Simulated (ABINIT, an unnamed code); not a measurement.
**How the form of the self-energy moves the gap of AlHO2 (Pmn2_1)**

Aim: compare treatments of exchange, screening and correlation for the gap of AlHO2 (Pmn2_1).

Program: ABINIT 10.8.3. Level of theory: LDA and many-body steps on it, plane waves. Results are calculated unless marked as measured.

## 1. Set-up

Symmetry: Pmn2_1, No. 31, orthorhombic system. The conventional cell has a = 2.832 Å, b = 4.224 Å, c = 4.712 Å, α = 90.00°, β = 90.00°, γ = 90.00°. Nearest to Al lie 6 O at 1.86 to 2.03 Å. Nearest to H lie 1 O at 1.05 Å. Nearest to O lie 1 H at 1.50 Å and 3 Al at 1.86 to 1.88 Å. O has 1 H at 1.05 Å and 3 Al at 1.96 to 2.03 Å nearest. Farther neighbours and most contacts between anions are not listed.

The cell and positions come from the Crystallography Open Database and are kept as given unless a step says otherwise.

## 2. Empty states on the mesh, 4×2×2 mesh, 115 bands

This step: ABINIT 10.8.3; DFT, LDA, plane waves, norm-conserving pseudopotentials.

The sums over transitions need many empty states on a uniform mesh; this step solves for them.

Contents of run.abi:

```
acell 3*1.0 Angstrom
rprim 
  2.832030000000 0.000000000000 0.000000000000
  0.000000000000 4.224170000000 0.000000000000
  0.000000000000 0.000000000000 4.712470000000
ntypat 3
znucl 13 1 8
natom 8
typat 1 1 2 2 3 3 3 3
xred 
  0.000000000000 0.725100000000 0.000000000000
  0.500000000000 0.274900000000 0.500000000000
  0.000000000000 0.800200000000 0.483400000000
  0.500000000000 0.199800000000 0.983400000000
  0.000000000000 0.501300000000 0.656000000000
  0.500000000000 0.498700000000 0.156000000000
  0.000000000000 0.000800000000 0.353000000000
  0.500000000000 0.999200000000 0.853000000000
pp_dirpath "pseudos"
pseudos "Al.upf, H.upf, O.upf"
ecut 36
ngkpt 4 2 2
nshiftk 1
shiftk 0 0 0
kptopt 1
chksymbreak 0
irdden 1
istwfk *1
nband 115
prtvol 0
optdriver 6
gwr_task "HDIAGO"
paral_kgb 0
occopt 1
indata_prefix "in"
outdata_prefix "out"
tmpdata_prefix "tmp"
```

Run with:

```sh
OMP_NUM_THREADS=1 mpirun -n 4 abinit run.abi > log
```

What it wrote:

```text
.Version 10.8.3 of ABINIT. v10.8.2 released Aug 2026.

 Symmetries : space group Pm n 2_1 (# 31); Bravais oP (primitive ortho.)
[... echo of the input left out ...]
== DATASET  1 ==================================================================
-   mpi_nproc: 4, omp_nthreads: 1 (-1 if OMP is not activated)

--- !DatasetInfo
iteration_state: {dtset: 1, }
dimensions: {natom: 8, nkpt: 12, mband: 115, nsppol: 1, nspinor: 1, nspden: 1, mpw: 3944, }
cutoff_energies: {ecut:  36.0, pawecutdg:  -1.0, }
[...]
Direct band gap semiconductor
 Fundamental gap:     6.011 (eV)
   VBM:     4.487 (eV) at k: [ 0.0000E+00,  0.0000E+00,  0.0000E+00]
   CBM:    10.499 (eV) at k: [ 0.0000E+00,  0.0000E+00,  0.0000E+00]
 Direct gap:         6.011 (eV) at k: [ 0.0000E+00,  0.0000E+00,  0.0000E+00]

== END DATASET(S) ==============================================================
================================================================================

 -outvars: echo values of variables after computation  --------
           etotal      0.0000000000E+00
            nband         115
             nkpt          12
          spgroup          31
 [... the other variables as echoed above ...]

 Calculation completed.
```

Elapsed: 3.3 min, on 4 MPI ranks of Arm Neoverse N1, shared host; peak memory 3.6 GiB.

This step gave:

```
gap                                                           : 6.011 eV
k of the valence top                                          : 0, 0, 0
k of the conduction bottom                                    : 0, 0, 0
least direct gap                                              : 6.011 eV
k points computed                                             : 12
lowest point of the top converged band, above the valence top : 69.8400 eV
```

On this mesh the gap is 6.011 eV.

The density comes from a self-consistent run that is not shown.

## 3. Screening, 4×2×2 mesh, 53 bands, screening to 114.3 eV

The RPA dielectric matrix is built and inverted for each q.

This step: RPA screening on LDA, plane waves, norm-conserving pseudopotentials.

run.abi, as its differences from that of step 2:

```diff
@@ -26,10 +26,11 @@
 chksymbreak 0
-irdden 1
 istwfk *1
-nband 115
-prtvol 0
-optdriver 6
-gwr_task "HDIAGO"
-paral_kgb 0
 occopt 1
+irdwfk 1
+optdriver 3
+nband 53
+ecuteps 4.2
+inclvkb 2
+awtr 1
+symchi 1
 indata_prefix "in"
```

What it wrote:

```text
.Version 10.8.3 of ABINIT. v10.8.2 released Aug 2026.

 Symmetries : space group Pm n 2_1 (# 31); Bravais oP (primitive ortho.)
[... echo of the input left out ...]
== DATASET  1 ==================================================================
-   mpi_nproc: 4, omp_nthreads: 1 (-1 if OMP is not activated)

--- !DatasetInfo
iteration_state: {dtset: 1, }
dimensions: {natom: 8, nkpt: 12, mband: 53, nsppol: 1, nspinor: 1, nspden: 1, mpw: 3944, }
cutoff_energies: {ecut:  36.0, pawecutdg:  -1.0, }
electrons: {nelect:   3.20000000E+01, charge:   0.00000000E+00, occopt:   1.00000000E+00, tsmear:   1.00000000E-02, }

 SCREENING: Calculation of the susceptibility and dielectric matrices

 Based on a program developped by R.W. Godby, V. Olevano, G. Onida, and L. Reining.
 Incorporated in ABINIT by V. Olevano, G.-M. Rignanese, and M. Torrent.
.Using double precision arithmetic ; gwpc =  8

[... cell and pseudopotentials left out ...]
--------------------------------------------------------------------------------

 ==== K-mesh for the wavefunctions ====
 Number of points in the irreducible wedge :    12
[... list of points left out ...]
 Together with  4 symmetry operations and time-reversal symmetry
 yields    16 points in the full Brillouin Zone.

 ==== Q-mesh for the screening function ====
 Number of points in the irreducible wedge :    12
[... list of points left out ...]
 Together with  4 symmetry operations and time-reversal symmetry
 yields    16 points in the full Brillouin Zone.

 setmesh: FFT mesh size selected  =    20x   30x   36
          total number of points  =        21600

 vcoul_init : cutoff-mode = AUXILIARY_FUNCTION
 q-points for optical limit:   1
     1)      0.000010    0.000020    0.000030

- screening: taking advantage of time-reversal symmetry
- Maximum band index for partially occupied states nbvw = 16
- Remaining bands to be divided among processors   nbcw = 37
- Number of bands treated by each node ~9

 Number of electrons calculated from density =   32.0000; Expected =   32.0000
 average of density, n =  0.084113
 r_s =    1.4158
 omega_plasma =   27.9762 [eV]

 calculating chi0 at frequencies [eV] :
  1    0.000000E+00    0.000000E+00
  2    0.000000E+00    2.797618E+01

--------------------------------------------------------------------------------
  q-point number  1        q = ( 0.000000, 0.000000, 0.000000) [r.l.u.]
--------------------------------------------------------------------------------
[... chi0 elements left out ...]
 For q-point:  0.000010 0.000020 0.000030
  dielectric constant =   3.1203
  dielectric constant without local fields =   3.3063

  Average fulfillment of the sum rule on Im[epsilon] for q-point    1 :     39.13  [%]
[... wings left out ...]
  q-point number  2        q = ( 0.250000, 0.000000, 0.000000) [r.l.u.]
--------------------------------------------------------------------------------
[... chi0 elements left out ...]
  Average fulfillment of the sum rule on Im[epsilon] for q-point    2 :     51.23  [%]

 [... 10 further q-points ...]
```

Wall time 30 s (4 MPI ranks); peak memory 0.86 GiB.

This step gave:

```
ε∞ with local fields, on this mesh, along the program's q direction : 3.120
the same without local fields                                       : 3.306
plasma frequency                                                    : 27.98 eV
plane waves in the screening matrix                                 : 163
```

Local fields lower ε∞ by 6 %. On a Γ-centred mesh this coarse the value itself is usually too large, while a short band sum pulls it down.

## 4. G0W0, Godby-Needs plasmon pole

The self-energy is evaluated for the states that the input lists, and the levels follow from it, in one-shot runs by the linearised quasiparticle equation.

This step: G0W0 on LDA, plane waves, norm-conserving pseudopotentials.

run.abi, as its differences from that of step 3:

```diff
@@ -29,8 +29,15 @@
 irdwfk 1
-optdriver 3
+optdriver 4
 nband 53
+gwcalctyp 0
+ecutsigx 36
+symsigma 1
+nkptgw 1
+kptgw 
+  0.0000000000 0.0000000000 0.0000000000
+bdgw 
+  15 18
 ecuteps 4.2
-inclvkb 2
-awtr 1
-symchi 1
+irdscr 1
+ppmodel 1
 indata_prefix "in"
```

What it wrote:

```text
.Version 10.8.3 of ABINIT. v10.8.2 released Aug 2026.

 Symmetries : space group Pm n 2_1 (# 31); Bravais oP (primitive ortho.)
[... echo of the input left out ...]
== DATASET  1 ==================================================================
-   mpi_nproc: 4, omp_nthreads: 1 (-1 if OMP is not activated)

--- !DatasetInfo
iteration_state: {dtset: 1, }
dimensions: {natom: 8, nkpt: 12, mband: 53, nsppol: 1, nspinor: 1, nspden: 1, mpw: 3944, }
cutoff_energies: {ecut:  36.0, pawecutdg:  -1.0, }
electrons: {nelect:   3.20000000E+01, charge:   0.00000000E+00, occopt:   1.00000000E+00, tsmear:   1.00000000E-02, }

 SIGMA: Calculation of the GW corrections

 Based on a program developped by R.W. Godby, V. Olevano, G. Onida, and L. Reining.
 Incorporated in ABINIT by V. Olevano, G.-M. Rignanese, and M. Torrent.
.Using double precision arithmetic ; gwpc =  8

[... cell and pseudopotentials left out ...]
--------------------------------------------------------------------------------

 ==== K-mesh for the wavefunctions ====
 Number of points in the irreducible wedge :    12
[... list of points left out ...]
 Together with  4 symmetry operations and time-reversal symmetry
 yields    16 points in the full Brillouin Zone.

 ==== Q-mesh for screening function ====
 Number of points in the irreducible wedge :    12
[... list of points left out ...]
 Together with  4 symmetry operations and time-reversal symmetry
 yields    16 points in the full Brillouin Zone.

 vcoul_init : cutoff-mode = AUXILIARY_FUNCTION
 q-points for optical limit:   1
     1)      0.000010    0.000020    0.000030
 setmesh: FFT mesh size selected  =    30x   45x   50
          total number of points  =        67500

 Number of electrons calculated from density =   32.0000; Expected =   32.0000
 average of density, n =  0.084113
 r_s =    1.4158
 omega_plasma =   27.9762 [eV]

 === KS Band Gaps ===
  >>>> For spin  1
   Minimum direct gap =   6.0114 [eV], located at k-point      :   0.0000  0.0000  0.0000
   Fundamental gap    =   6.0114 [eV], Top of valence bands at :   0.0000  0.0000  0.0000
                                       Bottom of conduction at :   0.0000  0.0000  0.0000
 SIGMA fundamental parameters:
 PLASMON POLE MODEL  1
 number of plane-waves for SigmaX                 3891
 number of plane-waves for SigmaC and W            163
 number of plane-waves for wavefunctions          3891
 number of bands                                    53
 number of independent spin polarizations            1
 number of spinorial components                      1
 number of k-points in IBZ                          12
 number of q-points in IBZ                          12
 number of symmetry operations                       4
 number of k-points in BZ                           16
 number of q-points in BZ                           16
 number of frequencies for dSigma/dE                 9
 frequency step for dSigma/dE [eV]                0.25
 number of omega for Sigma on real axis              0
 max omega for Sigma on real axis  [eV]           0.00
 zcut for avoiding poles [eV]                     0.10

 EPSILON^-1 parameters (SCR file):
 dimension of the eps^-1 matrix on file            163
 dimension of the eps^-1 matrix used               163
 number of plane-waves for wavefunctions          3891
 number of bands                                    53
 number of q-points in IBZ                          12
 number of frequencies                               2
 number of real frequencies                          1
 number of imag frequencies                          1

 matrix elements of self-energy operator (all in [eV])

 Perturbative Calculation

--- !SelfEnergy_ee
iteration_state: {dtset: 1, }
kpoint     : [   0.000,    0.000,    0.000, ]
spin       : 1
KS_gap     :    6.011
QP_gap     :    8.498
Delta_QP_KS:    2.486
data: !SigmaeeData |
     Band     E0 <VxcDFT>   SigX SigC(E0)      Z dSigC/dE  Sig(E)    E-E0       E
       15   4.265 -20.436 -25.850   4.575   0.820  -0.220 -21.124  -0.688   3.577
       16   4.487 -20.268 -25.746   4.654   0.818  -0.223 -20.942  -0.675   3.813
       17  10.499 -14.157  -8.890  -3.150   0.856  -0.168 -12.346   1.812  12.310
       18  13.455 -10.364  -4.654  -3.424   0.872  -0.147  -8.372   1.993  15.448

== END DATASET(S) ==============================================================
================================================================================

 -outvars: echo values of variables after computation  --------
           etotal      0.0000000000E+00
            nband          53
             nkpt          12
          spgroup          31
 [... the other variables as echoed above ...]

 Calculation completed.
```

It took 5.6 s on 4 MPI ranks; peak memory 0.3 GiB; 22 s of CPU time.

Numbers from this step:

```
G0W0 gap on the points computed              : 8.497 eV
starting gap on the mesh                     : 6.011 eV
k of the valence top                         : 0, 0, 0
k of the conduction bottom                   : 0, 0, 0
Z at the valence top                         : 0.818
Z at the conduction bottom                   : 0.856
least direct G0W0 gap on the computed points : 8.497 eV
```

The gap on the mesh goes from 6.01 eV to 8.50 eV, a correction of +2.49 eV.

## 5. G0W0, von der Linden-Horsch plasmon pole

run.abi, as its differences from that of step 4:

```diff
@@ -41,3 +41,3 @@
 irdscr 1
-ppmodel 1
+ppmodel 3
 indata_prefix "in"
```

What it wrote:

```text
.Version 10.8.3 of ABINIT. v10.8.2 released Aug 2026.

 Symmetries : space group Pm n 2_1 (# 31); Bravais oP (primitive ortho.)
[... echo of the input left out ...]
== DATASET  1 ==================================================================
-   mpi_nproc: 4, omp_nthreads: 1 (-1 if OMP is not activated)

--- !DatasetInfo
iteration_state: {dtset: 1, }
dimensions: {natom: 8, nkpt: 12, mband: 53, nsppol: 1, nspinor: 1, nspden: 1, mpw: 3944, }
cutoff_energies: {ecut:  36.0, pawecutdg:  -1.0, }
electrons: {nelect:   3.20000000E+01, charge:   0.00000000E+00, occopt:   1.00000000E+00, tsmear:   1.00000000E-02, }

 SIGMA: Calculation of the GW corrections

 Based on a program developped by R.W. Godby, V. Olevano, G. Onida, and L. Reining.
 Incorporated in ABINIT by V. Olevano, G.-M. Rignanese, and M. Torrent.
.Using double precision arithmetic ; gwpc =  8

[... cell and pseudopotentials left out ...]
--------------------------------------------------------------------------------

 ==== K-mesh for the wavefunctions ====
 Number of points in the irreducible wedge :    12
[... list of points left out ...]
 Together with  4 symmetry operations and time-reversal symmetry
 yields    16 points in the full Brillouin Zone.

 ==== Q-mesh for screening function ====
 Number of points in the irreducible wedge :    12
[... list of points left out ...]
 Together with  4 symmetry operations and time-reversal symmetry
 yields    16 points in the full Brillouin Zone.

 vcoul_init : cutoff-mode = AUXILIARY_FUNCTION
 q-points for optical limit:   1
     1)      0.000010    0.000020    0.000030
 setmesh: FFT mesh size selected  =    30x   45x   50
          total number of points  =        67500

 Number of electrons calculated from density =   32.0000; Expected =   32.0000
[...]
number of k-points in IBZ                          12
 number of q-points in IBZ                          12
 number of symmetry operations                       4
 number of k-points in BZ                           16
 number of q-points in BZ                           16
 number of frequencies for dSigma/dE                 9
 frequency step for dSigma/dE [eV]                0.25
 number of omega for Sigma on real axis              0
 max omega for Sigma on real axis  [eV]           0.00
 zcut for avoiding poles [eV]                     0.10

 EPSILON^-1 parameters (SCR file):
 dimension of the eps^-1 matrix on file            163
 dimension of the eps^-1 matrix used               163
 number of plane-waves for wavefunctions          3891
 number of bands                                    53
 number of q-points in IBZ                          12
 number of frequencies                               2
 number of real frequencies                          1
 number of imag frequencies                          1

 matrix elements of self-energy operator (all in [eV])

 Perturbative Calculation

--- !SelfEnergy_ee
iteration_state: {dtset: 1, }
kpoint     : [   0.000,    0.000,    0.000, ]
spin       : 1
KS_gap     :    6.011
QP_gap     :    8.575
Delta_QP_KS:    2.563
data: !SigmaeeData |
     Band     E0 <VxcDFT>   SigX SigC(E0)      Z dSigC/dE  Sig(E)    E-E0       E
       15   4.265 -20.436 -25.850   4.564   0.878  -0.139 -21.183  -0.746   3.518
       16   4.487 -20.268 -25.746   4.635   0.878  -0.140 -21.008  -0.740   3.748
       17  10.499 -14.157  -8.890  -3.247   0.903  -0.108 -12.334   1.823  12.322
       18  13.455 -10.364  -4.654  -3.593   0.917  -0.091  -8.424   1.941  15.395

== END DATASET(S) ==============================================================
================================================================================

 -outvars: echo values of variables after computation  --------
           etotal      0.0000000000E+00
            nband          53
             nkpt          12
          spgroup          31
 [... the other variables as echoed above ...]

 Calculation completed.
```

Elapsed: 5.1 s, on 4 MPI ranks; peak memory 0.27 GiB.

This step gave:

```
G0W0 gap on the points computed              : 8.574 eV
starting gap on the mesh                     : 6.011 eV
k of the valence top                         : 0, 0, 0
k of the conduction bottom                   : 0, 0, 0
Z at the valence top                         : 0.878
Z at the conduction bottom                   : 0.903
least direct G0W0 gap on the computed points : 8.574 eV
```

Against G0W0 in ABINIT (4×2×2 mesh, 53 bands, screening to 114.3 eV, Godby-Needs plasmon pole), the gap moves by +0.077 eV.

## 6. G0W0, Hybertsen-Louie plasmon pole

run.abi, as its differences from that of step 5:

```diff
@@ -41,3 +41,3 @@
 irdscr 1
-ppmodel 3
+ppmodel 2
 indata_prefix "in"
```

What it wrote:

```text
.Version 10.8.3 of ABINIT. v10.8.2 released Aug 2026.

 Symmetries : space group Pm n 2_1 (# 31); Bravais oP (primitive ortho.)
[... echo of the input left out ...]
== DATASET  1 ==================================================================
-   mpi_nproc: 4, omp_nthreads: 1 (-1 if OMP is not activated)

--- !DatasetInfo
iteration_state: {dtset: 1, }
dimensions: {natom: 8, nkpt: 12, mband: 53, nsppol: 1, nspinor: 1, nspden: 1, mpw: 3944, }
cutoff_energies: {ecut:  36.0, pawecutdg:  -1.0, }
[...]
16   4.487 -20.268 -25.746   4.376   0.870  -0.149 -21.227  -0.959   3.528
       17  10.499 -14.157  -8.890  -3.399   0.890  -0.124 -12.495   1.662  12.161
       18  13.455 -10.364  -4.654  -3.501   0.900  -0.111  -8.376   1.988  15.443

== END DATASET(S) ==============================================================
================================================================================

 -outvars: echo values of variables after computation  --------
           etotal      0.0000000000E+00
            nband          53
             nkpt          12
          spgroup          31
 [... the other variables as echoed above ...]

 Calculation completed.
```

The job ended after 5.6 s (4 MPI ranks; peak memory 0.28 GiB).

Numbers from this step:

- G0W0 gap on the points computed: 8.633 eV
- starting gap on the mesh: 6.011 eV
- k of the valence top: 0, 0, 0
- k of the conduction bottom: 0, 0, 0
- least direct G0W0 gap on the computed points: 8.633 eV

Against G0W0 in ABINIT (4×2×2 mesh, 53 bands, screening to 114.3 eV, Godby-Needs plasmon pole), the gap moves by +0.136 eV.

[end of part 1 of 2]

[Paths, hosts, dates, memory and timing lines, banners, echoed tables and standing remarks are left out of the program output.]

[Logs are printed without paths, hosts, clocks, repeated set-up lines and the standing remarks that a program may print on its own settings, such as how far it seeks lower states.]

[Runs of the session that timed out or met a known fault of the program may be left out.]

[Hosts, paths, dates, database ids (printed as entryN), source tags and the programs' standing remarks are cut or masked in the printed files.]

[G0W0 gaps are taken among the corrected bands and points alone; a level outside them can change the order at an edge.]

[Where the unnamed code stands beside ABINIT at settings called matched, ABINIT's density can come from a denser mesh and the files from another edition; pairs whose starting gaps differed by over 0.03 eV were left out, so agreement reads better than it is.]
